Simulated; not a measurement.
# One crystal, many levels of theory: LiBH4 (Ama2), part 2 of 3

Aim: the gap of LiBH4 (Ama2) at several levels of theory on one structure, with the time that each takes.

Density functionals, hybrids and G0W0, plane waves, PAW. Known limits of the many-body steps: finite bands, screening cutoff and k mesh; no spin-orbit coupling in G0W0.

So far. Step 4 (PBE on the 4×6×6 mesh): Over mesh and path the gap is 5.408 eV, from k = (0.000, 0.000, 0.333) to k = (0.000, 0.500, -0.500). The least direct gap found is 6.205 eV, at k = (0.000, 0.500, -0.500). PBE against PBEsol: 5.408 − 5.156 = +0.252 eV, with the same mesh, files and cutoff, and both edges at the same k points. Step 5 (r2SCAN on the 4×6×6 mesh): Over mesh and listed points the gap is 5.793 eV, from k = (0.000, 0.000, 0.333) to k = (0.000, 0.500, -0.500).

In doubt: masses and optical values from hybrid runs of this build are listed as unsure (steps 10, 11), which bears on the screening that GW takes from such a start.

## Step 6: HSE06 on the 2×4×4 mesh

HSE06 mixes in a quarter of exact exchange at short range.

This step: DFT, HSE06, plane waves, PAW.

input.yaml

```yaml
crystal:
  lattice:
    - [6.395167, 0.0, 0.0]
    - [0.0, 2.815843, 2.789496]
    - [0.0, -2.815843, 2.789496]
  atoms:
    - { symbol: Li, position: [0.5, 0.005481, 0.005481] }
    - { symbol: Li, position: [0.0, 0.005481, 0.005481] }
    - { symbol: B, position: [0.75, 0.514749, 0.981264] }
    - { symbol: B, position: [0.25, 0.981264, 0.514749] }
    - { symbol: H, position: [0.594836, 0.52733, 0.163225] }
    - { symbol: H, position: [0.405164, 0.163225, 0.52733] }
    - { symbol: H, position: [0.905164, 0.52733, 0.163225] }
    - { symbol: H, position: [0.094836, 0.163225, 0.52733] }
    - { symbol: H, position: [0.75, 0.738911, 0.773245] }
    - { symbol: H, position: [0.25, 0.773245, 0.738911] }
    - { symbol: H, position: [0.75, 0.256414, 0.810946] }
    - { symbol: H, position: [0.25, 0.810946, 0.256414] }
kpoints:
  mp_grid: { grid: [2, 4, 4] }
  band_path:
    path:
      - [0.0, 0.0, 0.0]
      - [0.0, 0.5, -0.5]
      - [0.0, 0.5046564634, -0.4953435366]
      - [0.0, 0.4953435366, 0.4953435366]
      - [0.5, 0.0, 0.0]
      - [0.5, 0.4953435366, 0.4953435366]
      - [0.5, 0.5046564634, -0.4953435366]
      - [0.5, 0.5, -0.5]
      - [0.0, 0.0, 0.3333333333]
    npoints: 1
hamiltonian:
  xc: hse06
scf:
  occupations: { method: fixed }
  n_extra_bands: 8
output:
  eigenvalues: true
```

Command:

```bash
dft run input.yaml --threads 3 --pin off --max-ram 64512MiB --backend cuda --events-out ev --progress --plain --runs-dir out --devices 1 --max-vram 24GiB  # rebuilt from the run's record
```

Numbers of over 12 decimals in the logs are rounded to 6 here.

The log of the run:

```text
[...]
GPUs: using 1 of 1 available (devices: 1).
[...]
davidson cushion auto → on  (no smearing: the cushion is to keep the highest requested band from converging to the state above it; pin scf.eigensolver.cushion to override)
[...]
GPU FFT provider: cuFFT
GPU libraries: cuBLAS 13.8.2, cuFFT 12.4.0, cuSOLVER 12.3.4
Crystal: 12 atoms, lattice volume = 100.465 Å³
Basis set: ecut = 420 eV, 1981 PW (Γ)
[...]
Fermi energy:    -2.994390 eV
[...]
--- Band table (eV; the first three rows and the last of 14) ---
  k-point 0: bands = [... 6 lower, -3.8836, -3.2486, -3.1614, -3.0779, 4.5694, 5.6469, 6.9194, 7.1793, ... 4 higher]
  k-point 1: bands = [... 6 lower, -4.1886, -3.5274, -3.5071, -2.9944, 5.1987, 6.3935, 6.8516, 7.5671, ... 4 higher]
  k-point 2: bands = [... 6 lower, -4.6742, -3.9929, -3.3113, -3.0020, 6.0099, 6.6687, 6.7924, 6.9906, ... 4 higher]
  k-point 13: bands = [... 6 lower, -4.5846, -4.5846, -3.9840, -3.9840, 4.4408, 4.4408, 7.1218, 7.1218, ... 4 higher]
[key lines of the parts left out:]
Free energy (F): -852.734629 eV
```

The job ended after 12 s (1 × NVIDIA H100 80GB HBM3 (shared by 3 runs) with 3 threads of AMD EPYC 7R13 (Zen 3), shared host; peak memory 1.2 GiB; 18 s of CPU time).

This step gave:

| Item | Value |
| --- | --- |
| gap | 6.597 eV |
| valence top at | k = (0.000, 0.000, 0.333) |
| conduction bottom at | Y |
| least direct gap | 7.471 eV |
| exact-exchange fraction | 0.25 |

Over mesh and listed points the gap is 6.597 eV, from k = (0.000, 0.000, 0.333) to k = (0.000, 0.500, -0.500). The least direct gap found is 7.471 eV, at k = (0.000, 0.500, -0.500). On the 2×4×4 mesh alone the same run gives 6.607 eV, so that mesh misses an edge of HSE06: 6.607 − 6.597 = +0.010 eV. HSE06 against PBE: 6.597 − 5.408 = +1.189 eV. The runs also differ in mesh (4×6×6 and 2×4×4), so how much of this comes from the functional alone is not known.

## Step 7: PBE0 on the 2×4×4 mesh

PBE0 mixes in a quarter of exact exchange at all distances.

This step: DFT, PBE0, plane waves, PAW.

Changes to input.yaml since step 6:

```diff
@@ -33,3 +33,3 @@
 hamiltonian:
-  xc: hse06
+  xc: pbe0
 scf:
```

The log of the run:

```text
[...]
GPUs: using 1 of 1 available (devices: 1).
[...]
GPU FFT provider: cuFFT
GPU libraries: cuBLAS 13.8.2, cuFFT 12.4.0, cuSOLVER 12.3.4
Crystal: 12 atoms, lattice volume = 100.465 Å³
Basis set: ecut = 420 eV, 1981 PW (Γ)
Bands: 18, of which v1, the nominal top of the filled ones, is band 10 counted from 1 (9 counted from 0)
Symmetry: 4 space group operations
[...]
k-points: 14 of 32 (time reversal used)
[...]
Fermi energy:    -3.392261 eV
[...]
--- Band table (eV; the first three rows and the last of 14) ---
  k-point 0: bands = [... 6 lower, -4.2922, -3.6463, -3.5593, -3.4768, 4.9142, 5.9940, 7.2798, 7.5454, ... 4 higher]
  k-point 1: bands = [... 6 lower, -4.5988, -3.9295, -3.9121, -3.3923, 5.5472, 6.7465, 7.2131, 7.9325, ... 4 higher]
  k-point 2: bands = [... 6 lower, -5.0913, -4.4035, -3.7129, -3.4009, 6.3639, 7.0296, 7.1526, 7.3548, ... 4 higher]
  k-point 13: bands = [... 6 lower, -5.0018, -5.0018, -4.3933, -4.3933, 4.7885, 4.7885, 7.4796, 7.4796, ... 4 higher]
[key lines of the parts left out:]
Free energy (F): -852.944079 eV
```

It took 21 s on 1 × NVIDIA H100 80GB HBM3 (shared by 3 runs) with 3 threads; peak memory 1.2 GiB; 28 s of CPU time.

Numbers from this step:

- gap: 7.335 eV
- valence top at: k = (0.000, 0.000, 0.333)
- conduction bottom at: Y
- least direct gap: 8.218 eV
- exact-exchange fraction: 0.25

Over mesh and listed points the gap is 7.335 eV, from k = (0.000, 0.000, 0.333) to k = (0.000, 0.500, -0.500). The least direct gap found is 8.218 eV, at k = (0.000, 0.500, -0.500). On the 2×4×4 mesh alone the same run gives 7.344 eV, so that mesh misses an edge of PBE0: 7.344 − 7.335 = +0.009 eV. PBE0 against HSE06: 7.335 − 6.597 = +0.738 eV, with the same mesh, files and cutoff, and both edges at the same k points.

## Step 8: DDH-PBE0 on the 2×4×4 mesh

The input asks for a share of exact exchange of one over the crystal's ε∞, which the program works out first.

This step: DFT, dielectric-dependent PBE0 (fraction 1/eps_inf of PBE), plane waves, PAW.

Changes to input.yaml since step 7:

```diff
@@ -18,2 +18,3 @@
     - { symbol: H, position: [0.25, 0.810946, 0.256414] }
+  host: atoms
 kpoints:
@@ -33,3 +34,6 @@
 hamiltonian:
-  xc: pbe0
+  xc:
+    exchange: pbe
+    correlation: pbe
+    exx: { coeff: inverse_dielectric }
 scf:
```

The log of the run:

```text
[...]
the fraction of exact exchange is that of a crystal of Li2B2H8
GPUs: using 1 of 1 available (devices: 1).
[...]
a weight of exact exchange comes from the crystal, and the text's number only plans the run
Solving k-mesh 2×4×4 for the fraction of exact exchange
[...]
Fermi energy:    -4.112787 eV
[...]
--- Band table (eV; the first three rows and the last of 14) ---
  k-point 0: bands = [... 6 lower, -5.0583, -4.3802, -4.2867, -4.1999, 5.3001, 6.4207, 7.7227, 8.0356, ... 4 higher]
  k-point 1: bands = [... 6 lower, -5.3756, -4.6735, -4.6538, -4.1128, 5.9388, 7.1884, 7.6695, 8.4023, ... 4 higher]
  k-point 2: bands = [... 6 lower, -5.8871, -5.1646, -4.4530, -4.1192, 6.7657, 7.4705, 7.5971, 7.8396, ... 4 higher]
  k-point 13: bands = [... 6 lower, -5.7984, -5.7984, -5.1496, -5.1496, 5.1567, 5.1567, 7.9140, 7.9140, ... 4 higher]
[key lines of the parts left out:]
Free energy (F): -853.513235 eV
```

Run time: 13 s. Hardware: 1 × NVIDIA H100 80GB HBM3 (shared by 3 runs) with 3 threads; peak memory 1.4 GiB.

This step gave:

- gap: 8.406 eV
- valence top at: k = (0.000, 0.000, 0.333)
- conduction bottom at: Y
- least direct gap: 9.334 eV
- exact-exchange fraction: 0.3871

Over mesh and listed points the gap is 8.406 eV, from k = (0.000, 0.000, 0.333) to k = (0.000, 0.500, -0.500). The least direct gap found is 9.334 eV, at k = (0.000, 0.500, -0.500). On the 2×4×4 mesh alone the same run gives 8.416 eV, so that mesh misses an edge of DDH-PBE0: 8.416 − 8.406 = +0.010 eV. DDH-PBE0 against PBE0: 8.406 − 7.335 = +1.071 eV, with the same mesh, files and cutoff, and both edges at the same k points.

## Step 9: G0W0@PBE, 2×4×4 mesh, 419 empty bands, screening to 150 eV

G0W0 replaces the xc potential by a self-energy built once from the orbitals of the start. Levels are corrected in the window of bands that the input names, at points of the mesh.

This step: G0W0 on PBE, plane waves, PAW.

Changes to input.yaml since step 8:

```diff
@@ -18,26 +18,13 @@
     - { symbol: H, position: [0.25, 0.810946, 0.256414] }
-  host: atoms
 kpoints:
   mp_grid: { grid: [2, 4, 4] }
-  band_path:
-    path:
-      - [0.0, 0.0, 0.0]
-      - [0.0, 0.5, -0.5]
-      - [0.0, 0.5046564634, -0.4953435366]
-      - [0.0, 0.4953435366, 0.4953435366]
-      - [0.5, 0.0, 0.0]
-      - [0.5, 0.4953435366, 0.4953435366]
-      - [0.5, 0.5046564634, -0.4953435366]
-      - [0.5, 0.5, -0.5]
-      - [0.0, 0.0, 0.3333333333]
-    npoints: 1
 hamiltonian:
-  xc:
-    exchange: pbe
-    correlation: pbe
-    exx: { coeff: inverse_dielectric }
+  xc: pbe
 scf:
   occupations: { method: fixed }
-  n_extra_bands: 8
-output:
-  eigenvalues: true
+gw:
+  n_empty_bands: 419
+  ecut_chi: 150.0
+  qp_bands: [v4, c4]
+  qp_kpoints: band_edges
+  screening: { model: contour_deformation }
```

The log of the run:

```text
GPUs: using 1 of 1 available (devices: 1).
[...]
GPU FFT provider: cuFFT
GPU libraries: cuBLAS 13.8.2, cuFFT 12.4.0, cuSOLVER 12.3.4
Crystal: 12 atoms, lattice volume = 100.465 Å³
Basis set: ecut = 420 eV, 1981 PW (Γ)
Bands: 22, of which v1, the nominal top of the filled ones, is band 10 counted from 1 (9 counted from 0)
Symmetry: 4 space group operations
[...]
k-points: 14 of 32 (time reversal used)
[...]
0    14      6.6497    -3.5191    -3.6738    -8.3622  0.8424     7.8312     7.8190  root
[...]
13    11      4.1153    -3.7332    -3.1770    -7.6560  0.8485     4.8653     4.8611  root
    13    12      4.1153    -3.7332    -3.1770    -7.6560  0.8485     4.8653     4.8611  root
    13    13      6.6772    -3.6199    -3.5536    -8.0945  0.8407     7.6058     7.5982  root
    13    14      6.6772    -3.6199    -3.5536    -8.0945  0.8407     7.6058     7.5982  root
[key lines of the parts left out:]
SCF converged after 6 iterations
Free energy (F): -851.974743 eV
Fermi energy:    -2.101070 eV
```

It took 12 s on 1 × NVIDIA H100 80GB HBM3 (shared by 3 runs) with 3 threads; peak memory 1.6 GiB; 16 s of CPU time.

Numbers from this step:

```yaml
bands_summed: 429
rpa_eps_infinity_on_this_mesh_eigenvalues: 2.405, 2.410, 2.411
plane_waves_in_the_screening_matrix: 409
g0w0_gap_over_the_corrected_points: 8.097 eV
k_of_the_valence_top: 0, 0, 0.25
k_of_the_conduction_bottom: 0, -0.5, -0.5
starting_gap_on_the_mesh: 5.416 eV
z_at_the_valence_top: 0.8025
z_at_the_conduction_bottom: 0.8537
least_direct_g0w0_gap_over_the_corrected_points: 8.982 eV
```

Over 11 of 14 irreducible mesh points the G0W0 gap is 8.097 eV, from k = (0.000, 0.000, 0.250) to k = (0.000, -0.500, -0.500). The PBE gap of this run on the mesh is 5.416 eV. The two states that bound the G0W0 gap lie that far apart at the start, so the correction of the gap is 8.097 − 5.416 = +2.681 eV.

## Step 10: G0W0@HSE06, 2×4×4 mesh, 419 empty bands, screening to 150 eV

This step: G0W0 on HSE06, plane waves, PAW.

Changes to input.yaml since step 9:

```diff
@@ -21,3 +21,3 @@
 hamiltonian:
-  xc: pbe
+  xc: hse06
 scf:
```

The log of the run:

```text
GPUs: using 1 of 1 available (devices: 1).
[...]
GPU FFT provider: cuFFT
GPU libraries: cuBLAS 13.8.2, cuFFT 12.4.0, cuSOLVER 12.3.4
Crystal: 12 atoms, lattice volume = 100.465 Å³
Basis set: ecut = 420 eV, 1981 PW (Γ)
Bands: 22, of which v1, the nominal top of the filled ones, is band 10 counted from 1 (9 counted from 0)
Symmetry: 4 space group operations
[...]
k-points: 14 of 32 (time reversal used)
[...]
0    13      6.9193    -3.7573    -3.3103    -7.8707  0.8645     7.7267     7.7225  root
     0    14      7.1793    -3.4293    -3.3946    -7.7333  0.8636     8.0941     8.0886  root
[...]
13    11      4.4407    -3.5300    -2.9757    -7.1177  0.8692     5.0549     5.0528  root
    13    12      4.4407    -3.5300    -2.9757    -7.1177  0.8692     5.0549     5.0528  root
    13    13      7.1217    -3.4546    -3.2913    -7.4535  0.8625     7.8326     7.8292  root
    13    14      7.1217    -3.4546    -3.2913    -7.4535  0.8625     7.8326     7.8292  root
[key lines of the parts left out:]
Free energy (F): -852.734629 eV
Fermi energy:    -2.994424 eV
```

The job ended after 43 s (1 × NVIDIA H100 80GB HBM3 (shared by 3 runs) with 3 threads; peak memory 1.9 GiB).

This step gave:

| Quantity | Value |
| --- | --- |
| bands summed | 429 |
| RPA ε∞ on this mesh (eigenvalues) | 2.192, 2.198, 2.198 |
| plane waves in the screening matrix | 409 |
| G0W0 gap over the corrected points | 8.667 eV |
| k of the valence top | 0, 0, 0.25 |
| k of the conduction bottom | 0, -0.5, -0.5 |
| starting gap on the mesh | 6.607 eV |
| Z at the valence top | 0.8288 |
| Z at the conduction bottom | 0.8734 |
| least direct G0W0 gap over the corrected points | 9.585 eV |

Over 11 of 14 irreducible mesh points the G0W0 gap is 8.667 eV, from k = (0.000, 0.000, 0.250) to k = (0.000, -0.500, -0.500). The HSE06 gap of this run on the mesh is 6.607 eV. The two states that bound the G0W0 gap lie that far apart at the start, so the correction of the gap is 8.667 − 6.607 = +2.060 eV. G0W0@HSE06 against G0W0@PBE with 429 bands: 8.667 − 8.097 = +0.570 eV, with the same mesh, files and cutoffs, and both edges at the same k points.

## Step 11: G0W0@PBE0, 2×4×4 mesh, 419 empty bands, screening to 150 eV

This step: G0W0 on PBE0, plane waves, PAW.

Changes to input.yaml since step 10:

```diff
@@ -21,3 +21,3 @@
 hamiltonian:
-  xc: hse06
+  xc: pbe0
 scf:
```

The log of the run:

```text
GPUs: using 1 of 1 available (devices: 1).
[...]
GPU FFT provider: cuFFT
GPU libraries: cuBLAS 13.8.2, cuFFT 12.4.0, cuSOLVER 12.3.4
Crystal: 12 atoms, lattice volume = 100.465 Å³
Basis set: ecut = 420 eV, 1981 PW (Γ)
Bands: 22, of which v1, the nominal top of the filled ones, is band 10 counted from 1 (9 counted from 0)
Symmetry: 4 space group operations
[...]
k-points: 14 of 32 (time reversal used)
[...]
0    13      7.2798    -3.7490    -3.2016    -7.4974  0.8724     7.8282     7.8266  root
     0    14      7.5454    -3.4247    -3.2816    -7.3597  0.8716     8.2012     8.1987  root
[...]
13    11      4.7885    -3.5176    -2.8801    -6.7536  0.8770     5.1450     5.1444  root
    13    12      4.7885    -3.5176    -2.8801    -6.7536  0.8770     5.1450     5.1444  root
    13    13      7.4796    -3.4441    -3.1818    -7.0803  0.8707     7.9352     7.9340  root
    13    14      7.4796    -3.4441    -3.1818    -7.0803  0.8707     7.9352     7.9340  root
[key lines of the parts left out:]
Free energy (F): -852.944079 eV
Fermi energy:    -3.392285 eV
```

Run time: 30 s. Hardware: 1 × NVIDIA H100 80GB HBM3 (shared by 3 runs) with 3 threads; peak memory 1.9 GiB; 40 s of CPU time.

Numbers from this step:

```
bands summed                                    : 429
RPA ε∞ on this mesh (eigenvalues)               : 2.123, 2.128, 2.129
plane waves in the screening matrix             : 409
G0W0 gap over the corrected points              : 8.883 eV
k of the valence top                            : 0, 0, 0.25
k of the conduction bottom                      : 0, -0.5, -0.5
starting gap on the mesh                        : 7.344 eV
Z at the valence top                            : 0.8386
Z at the conduction bottom                      : 0.8809
least direct G0W0 gap over the corrected points : 9.813 eV
```

Over 11 of 14 irreducible mesh points the G0W0 gap is 8.883 eV, from k = (0.000, 0.000, 0.250) to k = (0.000, -0.500, -0.500). The PBE0 gap of this run on the mesh is 7.344 eV. The two states that bound the G0W0 gap lie that far apart at the start, so the correction of the gap is 8.883 − 7.344 = +1.539 eV. G0W0@PBE0 against G0W0@HSE06 with 429 bands: 8.883 − 8.667 = +0.216 eV, with the same mesh, files and cutoffs, and both edges at the same k points.

(Part 2 of 3 ends here.)

[Paths, hosts, dates, memory and timing lines, banners, echoed tables and standing remarks are left out of the program output.]

[Logs are printed without paths, hosts, clocks, repeated set-up lines and the standing remarks that a program may print on its own settings, such as how far it seeks lower states.]

[Runs of the session that timed out or met a known fault of the program may be left out.]

[Cells called generated may have been cut or substituted from an entry of the Crystallography Open Database or the Materials Project.]

[Hosts, paths, dates, database ids (printed as entryN), source tags and the programs' standing remarks are cut or masked in the printed files.]

[Where an RPA ε∞ is given, it is that of the G0W0 mesh and is not shown converged in it. Names of k-points follow the symmetry that the program found, which can be lower than the space group named. Band edges on a path are those of the sampled points; other points can move an edge, and change direct to indirect where valleys lie close.]

[Hybrid gaps are those of their k-mesh and are not shown converged in it.]
